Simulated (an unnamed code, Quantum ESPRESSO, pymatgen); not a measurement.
# RbAlF4: a ladder of relaxations against experiment

The experiment: a structure determination of RbAlF4 (doi:10.1088/0022-3719/15/2/004, 1982; from the Crystallography Open Database) gives coordinates of symmetry P4/mbm and, in the standard setting, a = 5.1227 Å, c = 6.2815 Å; the temperature isn't stated. Of 1 other database entry left by a screen for date, conditions and known doubts (one for each paper, copies merged, outliers from papers on other subjects dropped), 1 agrees within 0.3 % on the edges; its volume differs by +0.1 %. The database also has entries of this formula in Pmmn, P4/mmm and I-4c2, which weren't examined. The runs start from another database entry of the same phase, not among these (a = 5.1375 Å, c = 6.2912 Å). The calculations give a static lattice, without the thermal and zero-point expansion that the measured cell holds, so a cell somewhat smaller than measured can be the better one. How near does each level of theory come, and at what cost?

Main program and level: unnamed code; plane-wave DFT, scalar-relativistic, without spin-orbit coupling; levels PBEsol, LDA, PBEsol-D3(BJ) and r2SCAN+rVV10, program as each step says.

**1. The structure**

It takes space group P4/mbm (No. 127, tetragonal). The conventional cell has a = 5.138 Å, b = 5.138 Å, c = 6.291 Å, α = 90.00°, β = 90.00°, γ = 90.00°. Rb has 12 F at 2.93 to 3.53 Å nearest. Nearest to Al lie 6 F at 1.74 to 1.83 Å. Nearest to F lie 2 Al at 1.83 Å and 2 Rb at 3.53 Å. Nearest to F lie 1 Al at 1.74 Å and 4 Rb at 2.93 Å. Farther neighbours and most contacts between anions are not listed.

**2. PBEsol, the base run**

PBEsol is the base level; it sets the cell against which the other runs are read. The cutoff is 420 eV.

Contents of input.yaml:

```yaml
crystal:
  lattice:
    - [5.1375, 0.0, 0.0]
    - [0.0, 5.1375, 0.0]
    - [0.0, 0.0, 6.2912]
  atoms:
    - { symbol: Rb, position: [0.0, 0.5, 0.5] }
    - { symbol: Rb, position: [0.5, 0.0, 0.5] }
    - { symbol: Al, position: [0.0, 0.0, 0.0] }
    - { symbol: Al, position: [0.5, 0.5, 0.0] }
    - { symbol: F, position: [0.2801, 0.2199, 0.0] }
    - { symbol: F, position: [0.7801, 0.2801, 0.0] }
    - { symbol: F, position: [0.7199, 0.7801, 0.0] }
    - { symbol: F, position: [0.2199, 0.7199, 0.0] }
    - { symbol: F, position: [0.0, 0.0, 0.2771] }
    - { symbol: F, position: [0.5, 0.5, 0.7229] }
    - { symbol: F, position: [0.0, 0.0, 0.7229] }
    - { symbol: F, position: [0.5, 0.5, 0.2771] }
kpoints:
  mp_grid: { grid: [5, 5, 4] }
scf:
  occupations: { method: fermi_dirac, width: 0.05 }
hamiltonian:
  xc: pbesol
  pseudopotentials: { kind: paw }
relax:
  f_tol: 0.01
  max_steps: 60
  cell: { stress_tol: 0.02 }
output:
  forces: true
  stress: true
```

On the command line:

```console
$ dft run input.yaml --threads 4 --pin off --max-ram 8192MiB --backend cpu --events-out ev --progress --plain --runs-dir out
```

Numbers of over 12 decimals in the logs are rounded to 6 here.

Log:

```text
Engine: dft, aarch64-unknown-linux-gnu
Pseudopotentials: kind: paw
Pseudopotential: Rb, paw, valence charge 9, recommended cutoff 420 eV (normal), Rb.paw
Pseudopotential: Al, paw, valence charge 3, recommended cutoff 420 eV (normal), Al.paw
Pseudopotential: F, paw, valence charge 7, recommended cutoff 420 eV (normal), F.paw
Functional definition: PBEsol
  exchange = pbesol_x
  correlation = pbesol_c
Crystal: 12 atoms, lattice volume = 166.049 Å³
Basis set: ecut = 420 eV, 3237 PW (Γ), exchange–correlation on 72×72×90 points (8 copies of the dense FFT grid, shifted against one another)
Bands: 52, of which v1, the nominal top of the filled ones, is band 40 counted from 1 (39 counted from 0)
Symmetry: 16 space group operations
Space group: P4/mbm (ITA 127), of the structure as read, at distance tolerance 5.5e-5 Å
k-points: 18 of 100
Non-local potential: Rb, projectors of the file, l = 0: 3, l = 1: 2, l = 2: 2
Non-local potential: Al, projectors of the file, l = 0: 2, l = 1: 2, l = 2: 1
Non-local potential: F, projectors of the file, l = 0: 2, l = 1: 2, l = 2: 1
PAW form: soft (Blöchl's): semilocal exchange-correlation on the pseudo side does not see the compensation charge
PAW frozen core: Rb, regenerated for the run's functional, and the local potential with it (the file was generated under x = pbe(κ = 0.804, μ = 0.219515), c = pbe(β = 0.066725))
PAW frozen core: Al, regenerated for the run's functional, and the local potential with it (the file was generated under x = pbe(κ = 0.804, μ = 0.219515), c = pbe(β = 0.066725))
PAW frozen core: F, regenerated for the run's functional, and the local potential with it (the file was generated under x = pbe(κ = 0.804, μ = 0.219515), c = pbe(β = 0.066725))
PAW one-centre angular grid: Rb, 110 points (default); XC on 64 Gauss nodes
PAW one-centre angular grid: Al, 110 points (default); XC on 64 Gauss nodes
PAW one-centre angular grid: F, 110 points (default); XC on 64 Gauss nodes
Initial density: superposition of atomic densities (neutral atoms: chi_scale 0, normalization atom), corrected by the library's trained network
Initial wavefunctions: pseudopotential atomic-orbital guess
Functional: x = pbesol(κ = 0.804, μ = 0.123457), c = pbesol(β = 0.046)
SCF iter   1: F=—  HF=-13904.624286 eV  |F-HF|=—  |Δ(HF+E_count)|=         —  Δρ=1.28e-2  dr2=1.62e-1  ethr=1.77e-3  ⟨swp⟩=7.9  Hψ=4456  notcnv=0  defer=15
preconditioner: auto → Resta (q_TF=auto, 2.416 Å⁻¹)  ε∞=3.0  [insulator: Δε(μ)=6.927 eV  Ē_g=18.399 eV  σ=0.050 eV  W_gap=1.00  n_scr=36 (ndim 8)  ℏωp=25.8 eV  f_vac=0.061  D(μ)=0.00/eV (n_scr^D=0)  ε∞_Penn≈3.0]
SCF iter   2: F=—  HF=-13904.572231 eV  |F-HF|=—  |Δ(HF+E_count)|=   5.21e-2  Δρ=1.65e-3  dr2=1.50e-3  ethr=2.03e-4  ⟨swp⟩=2.2  Hψ=1823  notcnv=0  defer=87
SCF iter   3: F=—  HF=-13904.572585 eV  |F-HF|=—  |Δ(HF+E_count)|=   3.54e-4  Δρ=7.10e-4  dr2=5.25e-4  ethr=1.88e-6  ⟨swp⟩=2.0  Hψ=1347  notcnv=0  defer=87
SCF iter   4: F=—  HF=-13904.572892 eV  |F-HF|=—  |Δ(HF+E_count)|=   3.07e-4  Δρ=3.72e-4  dr2=1.30e-4  ethr=6.56e-7  ⟨swp⟩=2.7  Hψ=1529  notcnv=0  defer=87
SCF iter   5: F=—  HF=-13904.572888 eV  |F-HF|=—  |Δ(HF+E_count)|=   4.16e-6  Δρ=5.66e-5  dr2=3.90e-6  ethr=1.62e-7  ⟨swp⟩=2.0  Hψ=1280  notcnv=0  defer=87
SCF iter   6: F=—  HF=-13904.572092 eV  |F-HF|=—  |Δ(HF+E_count)|=   7.96e-4  Δρ=1.92e-5  dr2=3.42e-7  ethr=4.88e-9  ⟨swp⟩=2.0  Hψ=1552  notcnv=0  defer=87
SCF iter   7: F=-13904.572093 eV  HF=-13904.572093 eV  |F-HF|=4.67e-9  |Δ(HF+E_count)|=   1.20e-7  Δρ=2.00e-6  dr2=8.01e-9  ethr=1.25e-10  ⟨swp⟩=4.1  Hψ=3069  notcnv=0
SCF 1 converged in 7 iterations: F = -13904.572093 eV  dr2 = 8.01e-9
  greatest PAW one-centre occupation: 0.973 electrons in one spin orbital (limit 2), on the Rb atom at site 1 (counted from 0), in its partial waves of l = 0
relax step   1: F+E_penalty+E_count = -13904.57209257 eV  Δ(F+E_penalty+E_count) = +0.000e0 eV  max|allowed force component| = 5.902e-1 eV/Å  Δτ_max = 0.0000 Å  P = +1.849 GPa  Ω = 166.049 Å³  (7 SCF iters, dr2 threshold 1.00e-7 eV, accepted)
[... from here on, the SCF cycles and remarks between the steps are left out ...]
relax step   2: F+E_penalty+E_count = -13904.60002714 eV  Δ(F+E_penalty+E_count) = -2.793e-2 eV  max|allowed force component| = 2.408e-1 eV/Å  Δτ_max = 0.0351 Å  P = +1.573 GPa  Ω = 164.293 Å³  energy of the carried Pulay correction = +6.844e-3 eV  (5 SCF iters, dr2 threshold 1.20e-6 eV, accepted)
relax step   3: F+E_penalty+E_count = -13904.60866700 eV  Δ(F+E_penalty+E_count) = -8.640e-3 eV  max|allowed force component| = 9.246e-2 eV/Å  Δτ_max = 0.0062 Å  P = +0.396 GPa  Ω = 166.378 Å³  energy of the carried Pulay correction = -1.272e-3 eV  (5 SCF iters, dr2 threshold 1.20e-6 eV, accepted)
relax step   4: F+E_penalty+E_count = -13904.61476868 eV  Δ(F+E_penalty+E_count) = -6.102e-3 eV  max|allowed force component| = 3.401e-2 eV/Å  Δτ_max = 0.0259 Å  P = +0.232 GPa  Ω = 166.192 Å³  energy of the carried Pulay correction = -5.536e-4 eV  (5 SCF iters, dr2 threshold 1.20e-6 eV, accepted)
relax step   5: F+E_penalty+E_count = -13904.62111058 eV  Δ(F+E_penalty+E_count) = -6.342e-3 eV  max|allowed force component| = 7.560e-2 eV/Å  Δτ_max = 0.0934 Å  P = -0.298 GPa  Ω = 165.427 Å³  energy of the carried Pulay correction = +2.416e-3 eV  (7 SCF iters, dr2 threshold 5.41e-7 eV, accepted)
relax step   6: F+E_penalty+E_count = -13904.62294135 eV  Δ(F+E_penalty+E_count) = -1.831e-3 eV  max|allowed force component| = 1.821e-3 eV/Å  Δτ_max = 0.0263 Å  P = +0.001 GPa  Ω = 165.538 Å³  energy of the carried Pulay correction = +1.985e-3 eV  (5 SCF iters, dr2 threshold 8.18e-7 eV, accepted)
relax step   7: F+E_penalty+E_count = -13904.62113699 eV  Δ(F+E_penalty+E_count) = +1.804e-3 eV  max|allowed force component| = 1.765e-3 eV/Å  Δτ_max = 0.0000 Å  P = -0.019 GPa  Ω = 165.538 Å³  stress off target by 2.74e-2 GPa  SCF on the basis re-selected at this cell (its energy is not comparable with the rows above)  (7 SCF iters)
relax step   8: F+E_penalty+E_count = -13904.62119683 eV  Δ(F+E_penalty+E_count) = -5.984e-5 eV  max|allowed force component| = 2.383e-4 eV/Å  Δτ_max = 0.0014 Å  P = -0.000 GPa  Ω = 165.524 Å³  energy of the carried Pulay correction = +5.323e-5 eV  (5 SCF iters, dr2 threshold 1.88e-9 eV, accepted)
relax step   9: F+E_penalty+E_count = -13904.62110044 eV  Δ(F+E_penalty+E_count) = +9.639e-5 eV  max|allowed force component| = 2.125e-4 eV/Å  Δτ_max = 0.0000 Å  P = -0.001 GPa  Ω = 165.524 Å³  stress off target by 1.10e-3 GPa  SCF on the basis re-selected at this cell (its energy is not comparable with the rows above)  (7 SCF iters)
basis re-selected at this cell: Δ(F+E_penalty+E_count) = +9.639e-5 eV, ΔP = -0.001 GPa vs the last step (what re-selecting the basis moved, of the pressure what is left beyond the Pulay correction that the steps carried, after the strain that the cell walked since its last selection, with what the two solves' SCF thresholds leave and, on support functions, any second-order correction that the steps lacked; it is no m [...]
SCF converged after 7 iterations
Free energy (F): -13904.621100 eV
Harris-Foulkes:  -13904.621100 eV  (|F-HF|=7.28e-12)
Internal energy: -13904.621100 eV  (E = F + TS)
E sigma→0 (E₀):  -13904.621100 eV
Fermi energy:    5.610175 eV
--- Per-component energies (eV) ---
  E_band       = -423.992809
  E_kinetic    = 2098.804702
  E_local      = -5975.589281  (includes V_loc(G=0)·N_el)
  E_nonlocal   = 957.909670
  E_hartree    = 2128.288887
  E_xc         = -971.397061
  E_vxc        = -1148.925259  (∫ρ·V_xc dr)
  E_paw        = -7599.489717  (= ΣΔE_a)
  E_vpaw       = -612.786949  (= ΣTr[D̂ρ^β])
  E_aug_tail   = 0.016523  (compensation charges beyond the density's cutoff)
  E_ewald      = -4543.789984
  E_core_change = 0.625161  (= ΣΔE_core)
  E_smearing   = -0.000000  (= −TS)
  E_closure    = -0.000000  (closes the sum)
  Σ components = -13904.621100   (vs F -13904.621100, Δ=0.00e0)
--- Forces (eV/Å), atoms counted from 1 ---
  atom   1  Rb     0.00000000     0.00000000     0.00000000
  atom   2  Rb     0.00000000    -0.00000000     0.00000000
  atom   3  Al     0.00000000     0.00000000     0.00000000
  atom   4  Al     0.00000000    -0.00000000     0.00000000
  atom   5  F     -0.00017788     0.00017788     0.00000000
  atom   6  F     -0.00017788    -0.00017788     0.00000000
  atom   7  F      0.00017788    -0.00017788     0.00000000
  atom   8  F      0.00017788     0.00017788     0.00000000
  atom   9  F      0.00000000    -0.00000000     0.00021251
  atom  10  F     -0.00000000     0.00000000    -0.00021251
  atom  11  F      0.00000000     0.00000000    -0.00021251
  atom  12  F      0.00000000     0.00000000     0.00021251
  max |Σ_I F_I| component: 2.60e-18 eV/Å
--- Stress (GPa, compression-positive) ---
       -0.000656       0.000000       0.000000
        0.000000      -0.000656       0.000000
        0.000000       0.000000      -0.001097
  P = ⅓ Tr σ = -0.0008 GPa (-0.008 kbar)
--- Relaxed structure (7 steps of the walk, 7 accepted, 2 SCFs on fresh bases) ---
  F+E_penalty+E_count = -13904.62110044 eV   max|allowed force component| = 2.125e-4 eV/Å   (the final SCF, on the basis selected at the relaxed cell)
  cell:  # Å, volume = 165.5243 Å³
    - [5.129335, 0, 0.0]
    - [0, 5.129335, 0.0]
    - [0.0, 0.0, 6.291289]
  atoms:
    - { symbol: Rb, position: [-1.9872643226417179e-19, 0.5, 0.5] }
    - { symbol: Rb, position: [0.5, -2.5148566206881897e-19, 0.5] }
    - { symbol: Al, position: [-1.98726432264172e-19, -2.514856620688194e-19, 0] }
    - { symbol: Al, position: [0.5, 0.5, 0] }
    - { symbol: F, position: [0.294372, 0.205628, 0] }
    - { symbol: F, position: [0.794372, 0.294372, 0] }
    - { symbol: F, position: [0.705628, 0.794372, 0] }
    - { symbol: F, position: [0.205628, 0.705628, 0] }
    - { symbol: F, position: [-1.987264322641719e-19, -2.5148566206881945e-19, 0.281403] }
    - { symbol: F, position: [0.5, 0.5, 0.718597] }
    - { symbol: F, position: [-1.987264322641719e-19, -2.5148566206881945e-19, 0.718597] }
    - { symbol: F, position: [0.5, 0.5, 0.281403] }
```

Run time: 19 s. Hardware: 4 threads of Arm Neoverse V1, shared host; peak memory 0.56 GiB; 74 s of CPU time.

The PAW files were generated with PBE; the program regenerates their frozen core and local potential for this functional.

Step by step:

```
step  energy less that of the first step (eV)  largest force component (eV/Å)  pressure (GPa)  volume (Å³)
   1                                   0.0000                          0.5902            1.85       166.05
   2                                  -0.0279                          0.2408            1.57       164.29
   3                                  -0.0366                          0.0925            0.40       166.38
   4                                  -0.0427                          0.0340            0.23       166.19
   5                                  -0.0490                          0.0756           -0.30       165.43
   6                                  -0.0508                          0.0018            0.00       165.54
  7*                                  -0.0490                          0.0018           -0.02       165.54
   8                                  -0.0491                          0.0002            0.00       165.52
  9*                                  -0.0490                          0.0002            0.00       165.52
```

Relaxation steps marked * repeat the geometry before them on a plane-wave basis chosen anew for their cell, so energy and pressure can jump there.

Forces are held to the 16 operations that the run works with; a distortion that breaks them can't arise in this run.

```
conventional cell, symmetrised  before  after  change
                         a (Å)   5.138  5.129  -0.2 %
                         b (Å)   5.138  5.129  -0.2 %
                         c (Å)   6.291  6.291  +0.0 %
              volume (Å³/atom)   13.84  13.79  -0.3 %
```

The atoms that moved most (Å, as changes of fractional coordinates times the final cell):

```
atom      dx      dy      dz  length
  F7  -0.073   0.073   0.000   0.104
  F6   0.073   0.073   0.000   0.104
  F8  -0.073  -0.073   0.000   0.104
  F5   0.073  -0.073   0.000   0.104
 F12   0.000   0.000   0.027   0.027
  F9   0.000   0.000   0.027   0.027
 F11   0.000   0.000  -0.027   0.027
 F10   0.000   0.000  -0.027   0.027
```

The relaxed structure:

```cif
data_structure
_symmetry_space_group_name_H-M 'P 1'
_symmetry_Int_Tables_number 1
_cell_length_a 5.1293
_cell_length_b 5.1293
_cell_length_c 6.2913
_cell_angle_alpha 90.000
_cell_angle_beta 90.000
_cell_angle_gamma 90.000
_cell_volume 165.52
loop_
_atom_site_label
_atom_site_type_symbol
_atom_site_fract_x
_atom_site_fract_y
_atom_site_fract_z
_atom_site_occupancy
Rb1 Rb 0.00000 0.50000 0.50000 1
Rb2 Rb 0.50000 0.00000 0.50000 1
Al3 Al 0.00000 0.00000 0.00000 1
Al4 Al 0.50000 0.50000 0.00000 1
F5 F 0.29437 0.20563 0.00000 1
F6 F 0.79437 0.29437 0.00000 1
F7 F 0.70563 0.79437 0.00000 1
F8 F 0.20563 0.70563 0.00000 1
F9 F 0.00000 0.00000 0.28140 1
F10 F 0.50000 0.50000 0.71860 1
F11 F 0.00000 0.00000 0.71860 1
F12 F 0.50000 0.50000 0.28140 1
```

Conventional cell: a = 5.1293 Å (+0.13 %), c = 6.2913 Å (+0.16 %); volume 13.794 Å³ an atom.

PBEsol: volume error +0.4 %.

**3. LDA**

LDA binds too strongly as a rule, so it should give a small cell.

Edit input.yaml of step 2 so:

```diff
@@ -23,3 +23,3 @@
 hamiltonian:
-  xc: pbesol
+  xc: lda
   pseudopotentials: { kind: paw }
```

Log:

```text
[...]
Crystal: 12 atoms, lattice volume = 166.049 Å³
Basis set: ecut = 420 eV, 3237 PW (Γ)
Bands: 52, of which v1, the nominal top of the filled ones, is band 40 counted from 1 (39 counted from 0)
Symmetry: 16 space group operations
[...]
k-points: 18 of 100
[...]
- { symbol: F, position: [0.304097, 0.195903, 0] }
    - { symbol: F, position: [0.804097, 0.304097, 0] }
    - { symbol: F, position: [0.695903, 0.804097, 0] }
    - { symbol: F, position: [0.195903, 0.695903, 0] }
    - { symbol: F, position: [0, -1.4069127947905967e-19, 0.285187] }
    - { symbol: F, position: [0.500000, 0.500000, 0.714813] }
    - { symbol: F, position: [0, -1.4069127947905975e-19, 0.714813] }
    - { symbol: F, position: [0.500000, 0.500000, 0.285187] }
[key lines of the parts left out:]
SCF converged after 5 iterations
Free energy (F): -13736.241230 eV
Fermi energy:    6.075028 eV
P = ⅓ Tr σ = -0.0045 GPa (-0.045 kbar)
```

Run time: 27 s. Hardware: 4 threads; peak memory 0.54 GiB.

Conventional cell: a = 5.0144 Å (-2.11 %), c = 6.1443 Å (-2.18 %); volume 12.874 Å³ an atom.

LDA: volume error -6.3 %, against +0.4 % for PBEsol; the edges move by 2.34 % at most.

**4. PBEsol (QE, GBRV)**

PBEsol is run once more in Quantum ESPRESSO, as an independent check.

Contents of pw.in:

```
&control
  calculation = 'vc-relax'
  pseudo_dir = './'
  outdir = './tmp'
  disk_io = 'none'
  tstress = .true.
  tprnfor = .true.
  forc_conv_thr = 3.89e-04
  etot_conv_thr = 1.0e-4
  nstep = 60
/
&system
  ibrav = 0
  nat = 12
  ntyp = 3
  ecutwfc = 40
  ecutrho = 240
  occupations = 'smearing'
  smearing = 'fd'
  degauss = 0.00367
/
&electrons
  conv_thr = 6.0e-08
  mixing_beta = 0.4
  electron_maxstep = 120
/
&ions
/
&cell
  press_conv_thr = 0.15
/
ATOMIC_SPECIES
  Rb 85.468 rb_pbesol_v1.uspp.F.UPF
  Al 26.982 al_pbesol_v1.uspp.F.UPF
  F 18.998 f_pbesol_v1.4.uspp.F.UPF
CELL_PARAMETERS angstrom
  5.13750000 0.00000000 0.00000000
  0.00000000 5.13750000 0.00000000
  0.00000000 0.00000000 6.29120000
ATOMIC_POSITIONS crystal
  Rb 0.00000000 0.50000000 0.50000000
  Rb 0.50000000 0.00000000 0.50000000
  Al 0.00000000 0.00000000 0.00000000
  Al 0.50000000 0.50000000 0.00000000
  F 0.28010000 0.21990000 0.00000000
  F 0.78010000 0.28010000 0.00000000
  F 0.71990000 0.78010000 0.00000000
  F 0.21990000 0.71990000 0.00000000
  F 0.00000000 0.00000000 0.27710000
  F 0.50000000 0.50000000 0.72290000
  F 0.00000000 0.00000000 0.72290000
  F 0.50000000 0.50000000 0.27710000
K_POINTS automatic
  5 5 4 0 0 0
```

On the command line:

```console
$ OMP_NUM_THREADS=1 mpirun -n 4 pw.x -nk 4 -in pw.in > pw.x.log
```

Log:

```text
Program PWSCF v.7.5 starts

     This program is part of the open-source Quantum ESPRESSO suite
     for quantum simulation of materials; please cite
         "P. Giannozzi et al., J. Phys.:Condens. Matter 21 395502 (2009);
         "P. Giannozzi et al., J. Phys.:Condens. Matter 29 465901 (2017);
         "P. Giannozzi et al., J. Chem. Phys. 152 154105 (2020);
          URL
     in publications or presentations arising from this work. More details at

[...]
0.00000000  -0.00000287   0.00000000            0.00       -0.42        0.00
   0.00000000   0.00000000  -0.00000232            0.00        0.00       -0.34

     Message from routine punch:
     Nothing written, as per user request (disk_io='none')

     [... timings left out ...]
=------------------------------------------------------------------------------=
   JOB DONE.
=------------------------------------------------------------------------------=
[key lines of the parts left out:]
!    total energy              =    -509.36972970 Ry
the Fermi energy is     5.6167 ev
convergence has been achieved in  10 iterations
```

Conventional cell: a = 5.1208 Å (-0.04 %), c = 6.2868 Å (+0.09 %); volume 13.738 Å³ an atom.

PBEsol (QE, GBRV): volume error 0.0 %, against +0.4 % for PBEsol; the edges move by 0.17 % at most.

(Continued in part 2 of 2.)

[Logs are printed without paths, hosts, clocks, repeated set-up lines and the standing remarks that a program may print on its own settings, such as how far it seeks lower states.]

[Hosts, paths, dates, database ids (printed as entryN), source tags and the programs' standing remarks are cut or masked in the printed files.]

[Quantum ESPRESSO's closing line is left out.]
